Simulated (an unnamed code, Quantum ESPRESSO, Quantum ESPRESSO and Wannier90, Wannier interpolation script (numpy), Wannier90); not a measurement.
## Spin Hall response of AlRu

Aim: the intrinsic spin Hall conductivity of AlRu and its change with filling.

Method: PBE, plane waves, spinors with spin–orbit coupling; Wannier interpolation, in Quantum ESPRESSO and Wannier90.

Most raw output is cut from this account.

### Step 1. Set-up

The structure is cubic, space group Pm-3m (No. 221). Conventional cell: a = 2.992 Å, b = 2.992 Å, c = 2.992 Å, α = 90.00°, β = 90.00°, γ = 90.00°. Al has 8 Ru at 2.59 Å nearest. Nearest to Ru lie 8 Al at 2.59 Å. Farther neighbours are not listed.

The cell is taken from the Crystallography Open Database. 

### Step 2. The state with spin–orbit coupling

A spin Hall current needs spin–orbit coupling here, so the states are spinors from the start. The run fixes the density and the energy scale for the windows of the Wannier step.

The input, scf.in:

```
&control
  calculation = 'scf', prefix = 'w', outdir = './tmp', pseudo_dir = './pseudo'
/
&system
  ibrav = 0, nat = 2, ntyp = 2
  ecutwfc = 71
  occupations = 'smearing', smearing = 'fd', degauss = 0.003675
  nbnd = 37
  noncolin = .true., lspinorb = .true.
/
&electrons
  conv_thr = 1e-09, mixing_beta = 0.4, mixing_mode = 'plain', electron_maxstep = 100
/
CELL_PARAMETERS angstrom
 2.99160000 0.00000000 0.00000000
 0.00000000 2.99160000 0.00000000
 0.00000000 0.00000000 2.99160000
ATOMIC_SPECIES
 Al 1.0 Al.upf
 Ru 1.0 Ru.upf
ATOMIC_POSITIONS crystal
 Al 0.00000000 0.00000000 0.00000000
 Ru 0.50000000 0.50000000 0.50000000
K_POINTS automatic
 7 7 7 0 0 0
```

Run with:

```
> OMP_NUM_THREADS=1 mpirun -n 2 pw.x -nk 2 -in scf.in > scf.out
```

It took 13 s on 2 MPI ranks of Arm Neoverse V2, shared host; 25 s of CPU time.

Numbers from this step:

```
Fermi energy : 16.23 eV
```

The run, held to time reversal, converged; its Fermi energy lies at 16.23 eV on this program's zero.

### Step 3. Reference path

A path that lies mostly off the mesh serves as the test of the interpolation.

The input, bands.in:

```
&control
  calculation = 'bands', prefix = 'w', outdir = './tmp', pseudo_dir = './pseudo', verbosity = 'low'
/
&system
  ibrav = 0, nat = 2, ntyp = 2
  ecutwfc = 71
  occupations = 'smearing', smearing = 'fd', degauss = 0.003675
  nbnd = 37
  noncolin = .true., lspinorb = .true.
/
&electrons
  conv_thr = 1e-09, mixing_beta = 0.4, mixing_mode = 'plain', electron_maxstep = 100, diago_full_acc = .true.
/
CELL_PARAMETERS angstrom
 2.99160000 0.00000000 0.00000000
 0.00000000 2.99160000 0.00000000
 0.00000000 0.00000000 2.99160000
ATOMIC_SPECIES
 Al 1.0 Al.upf
 Ru 1.0 Ru.upf
ATOMIC_POSITIONS crystal
 Al 0.00000000 0.00000000 0.00000000
 Ru 0.50000000 0.50000000 0.50000000
K_POINTS crystal_b
6
 0.00000000 0.00000000 0.00000000 10
 0.00000000 0.50000000 0.00000000 10
 0.50000000 0.50000000 0.00000000 10
 0.00000000 0.00000000 0.00000000 10
 0.50000000 0.50000000 0.50000000 10
 0.00000000 0.50000000 0.00000000 10
```

Run with:

```
> OMP_NUM_THREADS=1 mpirun -n 2 pw.x -nk 2 -in bands.in > bands.out
```

Run time: 30 s. Hardware: 2 MPI ranks; 61 s of CPU time.

### Step 4. States on the Wannier mesh

This interface needs every point of a uniform mesh, without symmetry, and many empty states for the outer window.

The input, nscf.in:

```
&control
  calculation = 'nscf', prefix = 'w', outdir = './tmp', pseudo_dir = './pseudo', verbosity = 'low'
/
&system
  ibrav = 0, nat = 2, ntyp = 2
  ecutwfc = 71
  occupations = 'smearing', smearing = 'fd', degauss = 0.003675
  nbnd = 62
  noncolin = .true., lspinorb = .true.
  nosym = .true., noinv = .true.
/
&electrons
  conv_thr = 1e-09, mixing_beta = 0.4, mixing_mode = 'plain', electron_maxstep = 100, diago_full_acc = .true.
/
CELL_PARAMETERS angstrom
 2.99160000 0.00000000 0.00000000
 0.00000000 2.99160000 0.00000000
 0.00000000 0.00000000 2.99160000
ATOMIC_SPECIES
 Al 1.0 Al.upf
 Ru 1.0 Ru.upf
ATOMIC_POSITIONS crystal
 Al 0.00000000 0.00000000 0.00000000
 Ru 0.50000000 0.50000000 0.50000000
K_POINTS crystal
125
 0.0000000000 0.0000000000 0.0000000000 0.00800000
 0.0000000000 0.0000000000 0.2000000000 0.00800000
 0.0000000000 0.0000000000 0.4000000000 0.00800000
 ... (the rest of the uniform mesh)
```

Run with:

```
> OMP_NUM_THREADS=1 mpirun -n 2 pw.x -nk 2 -in nscf.in > nscf.out
```

It took 2.7 min on 2 MPI ranks; 5.4 min of CPU time.

### Step 5. Overlaps, projections and spin matrices

Overlaps between neighbouring points give spreads and the position operator; the spin matrices serve the spin current.

The input, pw2wan.in:

```
&inputpp
  outdir = './tmp', prefix = 'w', seedname = 'w'
  write_mmn = .true., write_amn = .true., write_spn = .true., spn_formatted = .true.
/
```

Run with:

```
> OMP_NUM_THREADS=1 mpirun -n 2 pw2wannier90.x -in pw2wan.in > pw2wannier90.out
```

The job ended after 35 s (2 MPI ranks).

### Step 6. Wannier90

Wannier90 first disentangles the subspace, then fixes the gauge.

The input, w.win:

```
num_wann = 26
num_bands = 54
exclude_bands = 1-8
dis_win_max = 52.15
dis_froz_max = 19.23
dis_num_iter = 200
dis_conv_tol = 1e-7
dis_mix_ratio = 0.8
num_iter = 200
conv_tol = 1e-6
conv_window = 4
num_print_cycles = 50
guiding_centres = true
spinors = true
spn_formatted = true
write_u_matrices = true
begin projections
f=0.000000,0.000000,0.000000:s;p
f=0.500000,0.500000,0.500000:s;p;d
end projections
begin unit_cell_cart
ang
 2.99160000 0.00000000 0.00000000
 0.00000000 2.99160000 0.00000000
 0.00000000 0.00000000 2.99160000
end unit_cell_cart
begin atoms_frac
Al 0.00000000 0.00000000 0.00000000
Ru 0.50000000 0.50000000 0.50000000
end atoms_frac
mp_grid = 5 5 5
begin kpoints
 0.0000000000 0.0000000000 0.0000000000
 0.0000000000 0.0000000000 0.2000000000
 0.0000000000 0.0000000000 0.4000000000
 ... (the rest of the uniform mesh)
end kpoints
```

Run with:

```
> OMP_NUM_THREADS=1 mpirun -n 2 wannier90.x w > wannier90.out
```

Read from the output:

```yaml
gauge_invariant_spread: 23.06 Å²
diagonal_spread: 0.01225 Å²
off_diagonal_spread: 6.776 Å²
total_spread: 29.84 Å²
```

### Step 7. Check of the interpolation

Before any sum the model is held against the path.

The input, w.win:

```
(the same file with)
geninterp = true
```

Run with:

```
> OMP_NUM_THREADS=1 postw90.x w > geninterp.out
```

Wannier model against the run's bands. The electronic bands at the labelled points (eV, zero at the Fermi level; # counts the bands kept):

```csv
point,#7,#8,#9,#10,#11,#12,#13,#14
Γ,0.09,0.09,0.09,0.09,0.30,0.30,5.87,5.87
halfway,-0.95,-0.94,-0.82,-0.82,0.29,0.29,3.21,3.23
X,-1.69,-1.68,-1.57,-1.55,0.42,0.42,2.21,2.23
halfway,-1.69,-1.68,-1.41,-1.41,-0.47,-0.47,2.07,2.08
M,-1.33,-1.28,-1.25,-1.25,-1.14,-1.14,1.51,1.52
halfway,-1.68,-1.68,-0.81,-0.81,-0.53,-0.53,3.71,3.73
Γ,0.09,0.09,0.09,0.09,0.30,0.30,5.87,5.87
halfway,-1.50,-1.50,-1.25,-1.25,-1.23,-1.23,5.77,5.78
R,1.58,1.59,1.59,1.59,2.58,2.58,3.58,3.58
halfway,-1.48,-1.48,-1.08,-1.08,0.69,0.71,2.39,2.40
X,-1.69,-1.68,-1.57,-1.55,0.42,0.42,2.21,2.23
```

The same for DFT:

```csv
point,#7,#8,#9,#10,#11,#12,#13,#14
Γ,0.09,0.09,0.09,0.09,0.30,0.30,5.87,5.87
X,-1.69,-1.69,-1.57,-1.57,0.42,0.42,2.27,2.27
M,-1.30,-1.30,-1.24,-1.24,-1.13,-1.13,1.51,1.51
Γ,0.09,0.09,0.09,0.09,0.30,0.30,5.87,5.87
R,1.60,1.60,1.60,1.60,2.57,2.57,3.75,3.75
X,-1.69,-1.69,-1.57,-1.57,0.42,0.42,2.27,2.27
```

This step gave:

| Quantity | Value |
| --- | --- |
| miss along the path near the Fermi energy, r.m.s. | 0.0093 eV |
| miss along the path near the Fermi energy, largest | 0.0438 eV |

### Step 8. Berry-phase sums

The spin Berry curvature peaks sharply where spin–orbit coupling splits states near the Fermi energy, so the sum is repeated on finer meshes, and a temperature smooths the occupation step.

A script takes Wannier90's subspace and gauge as they are, with no iterations of its own, and reads the exact spin matrices. Pairs of states closer than 0.02 eV are damped in the spin and orbital sums (the key broadening serves the optics alone). Meshes are rounded to multiples of the Wannier mesh, and the results are averaged over the point group, which imposes its zeros and equalities. The key l_leaves_out drops the listed p shells from the orbital operator. 

The input, berry.in:

```
seed = w
model = wannier90
reduce_mesh = true
fermi_energy = 16.22778
temperature = 300
threads = 2
electrons = 11
meshes = 35 35 35  70 70 70  105 105 105
outer_window = 6.33 52.15
frozen_window = 6.33 19.23
l_leaves_out = 4  # p shells of the metals
broadening = 0.05
```

Run with:

```
> python berry.py berry.in
```

The job ended after 72 s (2 threads; peak memory 0.4 GiB).

The model follows the run's bands within 1.5 eV of the Fermi energy to 9.3 meV r.m.s. and 44 meV at worst, inside the 50 and 400 meV that were set as limits.

On the meshes from coarse to fine the spin Hall component z:xy at 300 K reads 109, 113 and 113 (hbar/e) S/cm. The last step changes it by under 1 %, so at the Fermi energy the sum has settled for this model.

T = 300 K, mesh [105, 105, 105]. Table of spin Hall conductivity, z:xy = x:yz = y:zx by shift of the Fermi energy, zero at the neutral filling:

```csv
shift of the Fermi energy (eV),"spin Hall conductivity, z:xy = x:yz = y:zx ((hbar/e) S/cm)"
-1.50,-872
-1.40,-1005
-1.30,-1055
-1.20,-862
-1.10,-611
-1.00,-370
-0.90,-228
-0.80,-172
-0.65,-160
-0.55,-53.9
-0.45,98.7
-0.35,144
-0.25,150
-0.15,140
-0.05,122
0.00,113
0.05,107
0.15,87.8
0.25,49
0.35,28.5
0.45,17.5
0.55,9
0.65,1.7
0.80,-5.4
0.90,-8
1.00,-9.2
1.10,-8.2
1.20,-3.9
1.30,5.5
1.40,21.7
1.50,54.5
```

The orbital current is built from atom-centred L of d and f shells and p of p-block atoms; its size, and at times its sign, hang on that choice and on the model.

T = 300 K, mesh [105, 105, 105]. Table of orbital Hall conductivity, z:xy = x:yz = y:zx by shift of the Fermi energy, zero at the neutral filling:

```csv
shift of the Fermi energy (eV),"orbital Hall conductivity, z:xy = x:yz = y:zx ((hbar/e) S/cm)"
-1.50,5202
-1.40,5252
-1.30,5002
-1.20,4366
-1.10,3739
-1.00,3434
-0.90,3409
-0.80,3274
-0.65,2612
-0.55,2055
-0.45,1602
-0.35,1356
-0.25,1197
-0.15,1084
-0.05,1009
0.00,984
0.05,968
0.15,956
0.25,960
0.35,969
0.45,981
0.55,995
0.65,1014
0.80,1047
0.90,1072
1.00,1100
1.10,1129
1.20,1159
1.30,1190
1.40,1218
1.50,1230
```

### Step 9. Spin Hall conductivity by postw90

postw90 gives one component by its own formula, as a check of size and sign.

The input, w.win:

```
(the same file with)
berry = true
berry_task = shc
shc_method = qiao
berry_kmesh = 20 20 20
shc_alpha = 1
shc_beta = 2
shc_gamma = 3
kubo_adpt_smr = false
kubo_smr_fixed_en_width = 0.1
fermi_energy_min = 15.2278
fermi_energy_max = 17.2278
fermi_energy_step = 0.1
```

Run with:

```
> OMP_NUM_THREADS=1 mpirun -n 2 postw90.x w > shc.out
```

T = 0 K, mesh [20, 20, 20]. Spin Hall conductivity, z:xy against shift of the Fermi energy, zero at the Fermi energy typed for the model:

```csv
shift of the Fermi energy (eV),"spin Hall conductivity, z:xy ((hbar/e) S/cm)"
-1.000,-157
-0.900,-145
-0.800,-114
-0.700,-193
-0.600,-139
-0.500,71.6
-0.400,153
-0.300,123
-0.200,106
-0.100,111
0.000,134
0.100,82.3
0.200,41.4
0.300,-0.1
0.400,30.3
0.500,-156
0.600,15.3
0.700,11.1
0.800,-10.5
0.900,-5.2
1.000,19.1
```

The scan is centred on the Fermi energy typed for the model. At zero temperature and on this coarse mesh it is a rough check: at zero shift it gives 134, and the dense sum at 300 K gave 113 for this component. The two also damp close pairs of states differently (0.1 and 0.02 eV), which matters where spin–orbit splittings are that small.

### Step 10. By hand

The volume an atom is 13.39 Å³, and its cube root, d = 2.37 Å, serves as a length scale. One conductance quantum over that length gives (e²/h)/d = 3.874×10⁻⁵ S / 2.37×10⁻⁸ cm = 1635 S/cm. The computed 113 (ħ/e) × S/cm is 0.07 of that. For a sample with a resistivity of 50 μΩ cm (σ = 2×10⁴ S/cm, a value assumed for the example) the spin Hall angle, θ = (2e/ħ) σ_s/σ, would be 2 × 113/20000 = 1.1 %; authors who leave out the factor 2 quote half of that.

### Step 11. Results

```
spin Hall conductivity z:xy (spin:current,field) at 300 K                                        : 113 (hbar/e) S/cm
orbital Hall conductivity z:xy at 300 K, atom-centred L of d and f shells and p of p-block atoms : 984 (hbar/e) S/cm
Wannier functions                                                                                : 26, miss along the path 9.3 meV r.m.s. near the Fermi energy
```

**Reading.** The spin Hall conductivity z:xy is 113 (hbar/e) S/cm. Only the intrinsic part is computed; wherever there are carriers, scattering adds side-jump and skew parts of either sign.

[Logs and program files are shortened in this print: banners, set-up blocks, solver, clock and traceback lines can be left out without a mark of their own.]

[Logs are printed without paths, hosts, clocks, repeated set-up lines and the standing remarks that a program may print on its own settings, such as how far it seeks lower states.]

[Hosts, paths, dates, database ids (printed as entryN), source tags and the programs' standing remarks are cut or masked in the printed files.]

[Where a cell is said to come from a database of computed structures, the database is the Materials Project.]

[Lattice constants of own cells that a recipe calls measured were typed without a cited source.]

[This study's Quantum ESPRESSO runs used version 7.5.]
